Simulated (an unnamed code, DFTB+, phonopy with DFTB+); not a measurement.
**AlAs (P6_3mc): cheap methods against DFT phonons**

Wanted: phonons of AlAs (P6_3mc) from tight binding beside DFT, with their cost.

Program: the unnamed code. Level of theory: DFT LDA, scalar-relativistic, plane waves, PAW (first level). Results are calculated unless marked as measured.

### Step 1. The structure

The structure is hexagonal, space group P6_3mc (No. 186). Conventional cell: a = 4.002 Å, b = 4.002 Å, c = 6.578 Å, α = 90.00°, β = 90.00°, γ = 120.00°. Al has 4 As at 2.45 to 2.46 Å nearest. As has 4 Al at 2.45 to 2.46 Å nearest. Farther neighbours are not listed.

### Step 2. A probe with smearing

A cheap run with smearing and empty bands tells whether the crystal has a gap, which sets the smearing width and the k meshes later on.

Input file input.yaml:

```yaml
crystal:
  lattice:
    - [4.00239405, 0.0, 0.0]
    - [-2.00119703, 3.46617492, 0.0]
    - [0.0, 0.0, 6.577805]
  atoms:
    - { symbol: Al, position: [0.33333333, 0.66666667, 0.000683] }
    - { symbol: Al, position: [0.66666667, 0.33333333, 0.500683] }
    - { symbol: As, position: [0.33333333, 0.66666667, 0.375317] }
    - { symbol: As, position: [0.66666667, 0.33333333, 0.875317] }
kpoints:
  mp_grid: { grid: [6, 6, 4] }
hamiltonian:
  xc: lda
scf:
  occupations: { method: gaussian, width: 0.1 }
output:
  forces: true
  stress: true
  eigenvalues: true
```

Command:

```sh
> dft run input.yaml --threads 2 --pin off --max-ram 5120MiB --backend cpu --events-out ev --progress --plain --runs-dir out
```

Numbers of over 12 decimals in the logs are rounded to 6 here.

The program printed:

```text
Engine: dft, x86_64-unknown-linux-gnu
Pseudopotentials: kind: paw
Pseudopotential: Al, paw, valence charge 3, recommended cutoff 420 eV (normal), Al.paw
Pseudopotential: As, paw, valence charge 15, recommended cutoff 420 eV (normal), As.paw
Functional definition: SPW92
  exchange = slater_x
  correlation = pw_c
Crystal: 4 atoms, lattice volume = 91.254 Å³
Basis set: ecut = 420 eV, 1785 PW (Γ)
Bands: 22, of which v1, the nominal top of the filled ones, is band 18 counted from 1 (17 counted from 0)
Symmetry: 12 space group operations
Space group: P63mc (ITA 186), of the structure as read, at distance tolerance 4.5e-5 Å
k-points: 21 of 144 (time reversal used)
Non-local potential: Al, projectors of the file, l = 0: 2, l = 1: 2, l = 2: 1
Non-local potential: As, projectors of the file, l = 0: 2, l = 1: 2, l = 2: 3, l = 3: 1
[...]
E_smearing   = -0.000000  (= −TS)
  E_closure    = -0.000000  (closes the sum)
  Σ components = -10574.939484   (vs F -10574.939484, Δ=0.00e0)
--- Forces (eV/Å), atoms counted from 1 ---
  atom   1  Al     0.00000000     0.00000000     0.00186154
  atom   2  Al    -0.00000000     0.00000000     0.00186154
  atom   3  As    -0.00000000     0.00000000    -0.00186115
  atom   4  As     0.00000000    -0.00000000    -0.00186115
  max |Σ_I F_I| component: 7.70e-7 eV/Å
--- Stress (GPa, compression-positive) ---
       -1.617770      -0.000000      -0.000000
       -0.000000      -1.617770       0.000000
       -0.000000       0.000000      -1.744739
  P = ⅓ Tr σ = -1.6601 GPa (-16.601 kbar)
--- Band table (eV; the first three rows and the last of 21) ---
  k-point 0: bands = [... 14 lower, 5.1913, 6.0316, 6.1548, 6.1548, 7.8172, 7.9693, 10.1044, 10.1044]
  k-point 1: bands = [... 14 lower, 5.3088, 5.3088, 5.9837, 5.9837, 8.0228, 8.9470, 10.2443, 10.2443]
  k-point 2: bands = [... 14 lower, 5.6204, 5.6204, 5.6204, 5.6204, 8.5840, 8.5840, 10.6831, 10.6831]
  k-point 20: bands = [... 14 lower, 2.7100, 2.7100, 4.8483, 4.8483, 8.7804, 8.7804, 10.6654, 10.6654]
[key lines of the parts left out:]
SCF converged after 6 iterations
Free energy (F): -10574.939484 eV
Fermi energy:    6.980574 eV
```

Elapsed: 1.2 s, on 2 threads of AMD EPYC 9R45, shared host; peak memory 0.36 GiB.

Worked out from the results:

* pressure: -1.660 GPa
* gap on the k-mesh: 1.654 eV
* volume per atom: 22.81 Å³

A gap of 1.7 eV opens on this mesh, so the crystal is taken as an insulator; the start stands at -1.7 GPa.

### Step 3. Relaxing the cell and atoms

Harmonic phonons need atoms free of forces, and the cell at zero pressure is wanted, so the reference level first brings cell and atoms to rest.

input.yaml, the sections that differ from step 2:

```yaml
kpoints:
  mp_grid: { grid: [9, 9, 4] }
scf:
  occupations: { method: gaussian, width: 0.02 }
output:
  forces: true
  stress: true
  eigenvalues: true
  write_density: true
  write_potential: true
  elf: true
  volumetric_format: npy
relax:
  adjacent_minimum: "off"
  f_tol: 0.005
  max_steps: 80
  cell: { stress_tol: 0.05 }
# crystal, hamiltonian: as in step 2
```

The program printed:

```text
[...]
Crystal: 4 atoms, lattice volume = 91.254 Å³
Basis set: ecut = 420 eV, 1785 PW (Γ)
Bands: 22, of which v1, the nominal top of the filled ones, is band 18 counted from 1 (17 counted from 0)
Symmetry: 12 space group operations
[...]
k-points: 36 of 324 (time reversal used)
[...]
SCF iter   1: F=—  HF=-10574.954804 eV  |F-HF|=—  |Δ(HF+E_count)|=         —  Δρ=3.88e-3  dr2=6.77e-3  ethr=1.77e-3  ⟨swp⟩=6.2  Hψ=3928  notcnv=0
[...]
SCF iter   7: F=-10574.952618 eV  HF=-10574.952618 eV  |F-HF|=1.23e-8  |Δ(HF+E_count)|=   1.09e-7  Δρ=2.00e-6  dr2=5.68e-9  ethr=1.53e-10  ⟨swp⟩=7.0  Hψ=4831  notcnv=0
SCF 1 converged in 7 iterations: F = -10574.952618 eV  dr2 = 5.68e-9
[...]
relax step   1: F+E_penalty+E_count = -10574.95261791 eV  Δ(F+E_penalty+E_count) = +0.000e0 eV  max|allowed force component| = 3.880e-3 eV/Å  Δτ_max = 0.0000 Å  P = -1.671 GPa  Ω = 91.254 Å³  (7 SCF iters, dr2 threshold 1.00e-7 eV, accepted)
[...]
relax step   2: F+E_penalty+E_count = -10574.96404778 eV  Δ(F+E_penalty+E_count) = -1.143e-2 eV  max|allowed force component| = 2.712e-4 eV/Å  Δτ_max = 0.0006 Å  P = -0.155 GPa  Ω = 89.347 Å³  energy of the carried Pulay correction = +3.932e-4 eV  (5 SCF iters, dr2 threshold 4.00e-7 eV, accepted)
[...]
relax step   4: F+E_penalty+E_count = -10574.96377956 eV  Δ(F+E_penalty+E_count) = +3.971e-4 eV  max|allowed force component| = 2.435e-4 eV/Å  Δτ_max = 0.0000 Å  P = -0.000 GPa  Ω = 89.156 Å³  stress off target by 7.49e-4 GPa  SCF on the basis re-selected at this cell (its energy is not comparable with the rows above)  (5 SCF iters)
basis re-selected at this cell: Δ(F+E_penalty+E_count) = +3.971e-4 eV, ΔP = -0.006 GPa vs the last step (what re-selecting the basis moved, of the pressure what is left beyond the Pulay correction that the steps carried, after the strain that the cell walked since its last selection, with what the two solves' SCF thresholds leave and, on support functions, any second-order correction that the steps lacked; it is no m [...]
SCF converged after 5 iterations
Free energy (F): -10574.963780 eV
[...]
Internal energy: -10574.963780 eV  (E = F + TS)
E sigma→0 (E₀):  -10574.963780 eV
Fermi energy:    7.252443 eV
[...]
--- Forces (eV/Å), atoms counted from 1 ---
  atom   1  Al     0.00000000     0.00000000    -0.00024349
  atom   2  Al     0.00000000    -0.00000000    -0.00024349
  atom   3  As    -0.00000000     0.00000000     0.00024343
  atom   4  As    -0.00000000    -0.00000000     0.00024343
  max |Σ_I F_I| component: 1.27e-7 eV/Å
--- Stress (GPa, compression-positive) ---
        0.000094      -0.000000       0.000000
       -0.000000       0.000094       0.000000
        0.000000       0.000000      -0.000749
  P = ⅓ Tr σ = -0.0002 GPa (-0.002 kbar)
--- Band table (eV; the first three rows and the last of 36) ---
  k-point 0: bands = [... 14 lower, 5.4270, 6.2777, 6.4114, 6.4114, 8.1555, 8.4078, 10.3931, 10.3931]
  k-point 1: bands = [... 14 lower, 5.5470, 5.5470, 6.2365, 6.2365, 8.3644, 9.3617, 10.5310, 10.5310]
  k-point 2: bands = [... 14 lower, 5.8652, 5.8652, 5.8652, 5.8652, 8.9393, 8.9393, 10.9724, 10.9724]
  k-point 35: bands = [... 14 lower, 2.8702, 2.8702, 5.0726, 5.0726, 9.0734, 9.0734, 10.9223, 10.9223]
--- Relaxed structure (3 steps of the walk, 3 accepted, 1 SCFs on fresh bases) ---
  F+E_penalty+E_count = -10574.96377956 eV   max|allowed force component| = 2.435e-4 eV/Å   (the final SCF, on the basis selected at the relaxed cell)
  cell:  # Å, volume = 89.1563 Å³
    - [3.971013, 2.86411743748711e-9, -1.7564929838167656e-18]
    - [-1.985506, 3.438998, 9.119328079190693e-19]
    - [-2.886739334680324e-18, 0, 6.528580]
  atoms:
    - { symbol: Al, position: [0.333333, 0.666667, 0.000786112] }
    - { symbol: Al, position: [0.666667, 0.333333, 0.500786] }
    - { symbol: As, position: [0.333333, 0.666667, 0.375214] }
    - { symbol: As, position: [0.666667, 0.333333, 0.875214] }
```

Wall time 4.2 s (2 threads); peak memory 0.42 GiB; 8.1 s of CPU time.

Relaxation path:

| step | energy less that of the first step (eV) | largest force component (eV/Å) | pressure (GPa) | volume (Å³) |
| --- | --- | --- | --- | --- |
| 1 | 0.0000 | 0.0039 | -1.67 | 91.25 |
| 2 | -0.0114 | 0.0003 | -0.16 | 89.35 |
| 3 | -0.0116 | 0.0002 | 0.01 | 89.16 |
| 4* | -0.0112 | 0.0002 | 0.00 | 89.16 |

Relaxation steps marked * repeat the geometry before them on a plane-wave basis chosen anew for their cell, so energy and pressure can jump there.

Forces are held to the 12 operations that the run works with; a distortion that breaks them can't arise in this run.

| conventional cell, symmetrised | before | after | change |
| --- | --- | --- | --- |
| a (Å) | 4.002 | 3.971 | -0.8 % |
| b (Å) | 4.002 | 3.971 | -0.8 % |
| c (Å) | 6.578 | 6.529 | -0.7 % |
| volume (Å³/atom) | 22.81 | 22.29 | -2.3 % |

Final coordinates:

```xyz
4
Lattice="3.9710 0.0000 0.0000 -1.9855 3.4390 0.0000 0.0000 0.0000 6.5286" Properties=species:S:1:pos:R:3 pbc="T T T"
Al    0.0000    2.2927    0.0051
Al    1.9855    1.1463    3.2694
As    0.0000    2.2927    2.4496
As    1.9855    1.1463    5.7139
```

Worked out from the results:

```
pressure          : -1.87e-4 GPa
gap on the k-mesh : 1.682 eV
volume per atom   : 22.29 Å³
```

### Step 4. Tight relaxation

Linear response wants forces and stress near zero, so the relaxation is tightened. Mesh or smearing change with it, which can move the cell a little.

Input file input.yaml:

```yaml
crystal:
  lattice:
    - [3.9710127119, 2.9e-09, 0.0]
    - [-1.9855063584, 3.4389978858, 0.0]
    - [0.0, 0.0, 6.528579755]
  atoms:
    - { symbol: Al, position: [0.3333333333, 0.6666666667, 0.0007861117] }
    - { symbol: Al, position: [0.6666666667, 0.3333333333, 0.5007861117] }
    - { symbol: As, position: [0.3333333333, 0.6666666667, 0.3752138883] }
    - { symbol: As, position: [0.6666666667, 0.3333333333, 0.8752138883] }
kpoints:
  mp_grid: { grid: [9, 9, 4] }
hamiltonian:
  xc: lda
scf:
  occupations: { method: fixed }
output:
  forces: true
  stress: true
  eigenvalues: true
relax:
  adjacent_minimum: "off"
  f_tol: 0.001
  max_steps: 60
  cell: { stress_tol: 0.01 }
```

The program printed:

```text
[...]
Crystal: 4 atoms, lattice volume = 89.156 Å³
Basis set: ecut = 420 eV, 1761 PW (Γ)
Bands: 22, of which v1, the nominal top of the filled ones, is band 18 counted from 1 (17 counted from 0)
Symmetry: 12 space group operations
[...]
k-points: 36 of 324 (time reversal used)
[...]
SCF iter   1: F=—  HF=-10574.965963 eV  |F-HF|=—  |Δ(HF+E_count)|=         —  Δρ=3.88e-3  dr2=6.37e-3  ethr=1.77e-3  ⟨swp⟩=5.0  Hψ=3229  notcnv=0  defer=66
[...]
SCF iter   7: F=-10574.963780 eV  HF=-10574.963780 eV  |F-HF|=3.59e-9  |Δ(HF+E_count)|=   5.50e-8  Δρ=1.64e-6  dr2=4.02e-9  ethr=1.29e-10  ⟨swp⟩=4.0  Hψ=2488  notcnv=0
SCF 1 converged in 7 iterations: F = -10574.963780 eV  dr2 = 4.02e-9
[...]
relax step   1: F+E_penalty+E_count = -10574.96377956 eV  Δ(F+E_penalty+E_count) = +0.000e0 eV  max|allowed force component| = 2.431e-4 eV/Å  Δτ_max = 0.0000 Å  P = -0.000 GPa  Ω = 89.156 Å³  (7 SCF iters, dr2 threshold 1.00e-7 eV, accepted)
[...]
SCF 2 converged in 5 iterations: F = -10574.963780 eV  dr2 = 1.69e-13
relax step   2: F+E_penalty+E_count = -10574.96377956 eV  Δ(F+E_penalty+E_count) = -2.832e-9 eV  max|allowed force component| = 2.434e-4 eV/Å  Δτ_max = 0.0000 Å  P = -0.000 GPa  Ω = 89.156 Å³  stress off target by 7.48e-4 GPa  SCF on the basis re-selected at this cell (its energy is not comparable with the rows above)  (5 SCF iters)
basis re-selected at this cell: Δ(F+E_penalty+E_count) = -2.832e-9 eV, ΔP = +0.000 GPa vs the last step (what re-selecting the basis moved, of the pressure what is left beyond the Pulay correction that the steps carried, after the strain that the cell walked since its last selection, with what the two solves' SCF thresholds leave and, on support functions, any second-order correction that the steps lacked; it is no m [...]
SCF converged after 5 iterations
Free energy (F): -10574.963780 eV
[...]
Internal energy: -10574.963780 eV  (E = F + TS)
E sigma→0 (E₀):  -10574.963780 eV
Fermi energy:    6.411394 eV
[...]
--- Forces (eV/Å), atoms counted from 1 ---
  atom   1  Al     0.00000000    -0.00000000    -0.00024343
  atom   2  Al     0.00000000     0.00000000    -0.00024343
  atom   3  As     0.00000000    -0.00000000     0.00024344
  atom   4  As    -0.00000000     0.00000000     0.00024344
  max |Σ_I F_I| component: 1.24e-8 eV/Å
--- Stress (GPa, compression-positive) ---
        0.000095       0.000000       0.000000
        0.000000       0.000095      -0.000000
        0.000000       0.000000      -0.000748
  P = ⅓ Tr σ = -0.0002 GPa (-0.002 kbar)
--- Band table (eV; the first three rows and the last of 36) ---
  k-point 0: bands = [... 14 lower, 5.4270, 6.2777, 6.4114, 6.4114, 8.1555, 8.4078, 10.3931, 10.3931]
  k-point 1: bands = [... 14 lower, 5.5470, 5.5470, 6.2365, 6.2365, 8.3644, 9.3617, 10.5310, 10.5310]
  k-point 2: bands = [... 14 lower, 5.8652, 5.8652, 5.8652, 5.8652, 8.9393, 8.9393, 10.9724, 10.9724]
  k-point 35: bands = [... 14 lower, 2.8702, 2.8702, 5.0726, 5.0726, 9.0734, 9.0734, 10.9223, 10.9223]
--- Relaxed structure (1 steps of the walk, 1 accepted, 1 SCFs on fresh bases) ---
[...]
cell:  # Å, volume = 89.1563 Å³
    - [3.971013, 2.8645082239125726e-9, 0.0]
    - [-1.985506, 3.438998, 0.0]
    - [0.0, 0.0, 6.528579755]
  atoms:
    - { symbol: Al, position: [0.333333, 0.666667, 0.0007861117] }
    - { symbol: Al, position: [0.666667, 0.333333, 0.500786] }
    - { symbol: As, position: [0.333333, 0.666667, 0.375214] }
    - { symbol: As, position: [0.666667, 0.333333, 0.8752138883] }
```

Elapsed: 2.7 s, on 2 threads; peak memory 0.4 GiB.

Little changed from the start: no atom moved by 0.005 Å and no cell edge by 0.1 %.

Worked out from the results:

| Quantity | Value |
| --- | --- |
| pressure | -1.86e-4 GPa |

The pressure is down to 1.9e-4 GPa, small enough for phonons.

(Part 1 of 4 ends here.)

[Host names and launcher messages were left out of these logs when they were recorded.]

[Logs are printed without paths, hosts, clocks, repeated set-up lines and the standing remarks that a program may print on its own settings, such as how far it seeks lower states.]

[Hosts, paths, dates, database ids (printed as entryN), source tags and the programs' standing remarks are cut or masked in the printed files.]
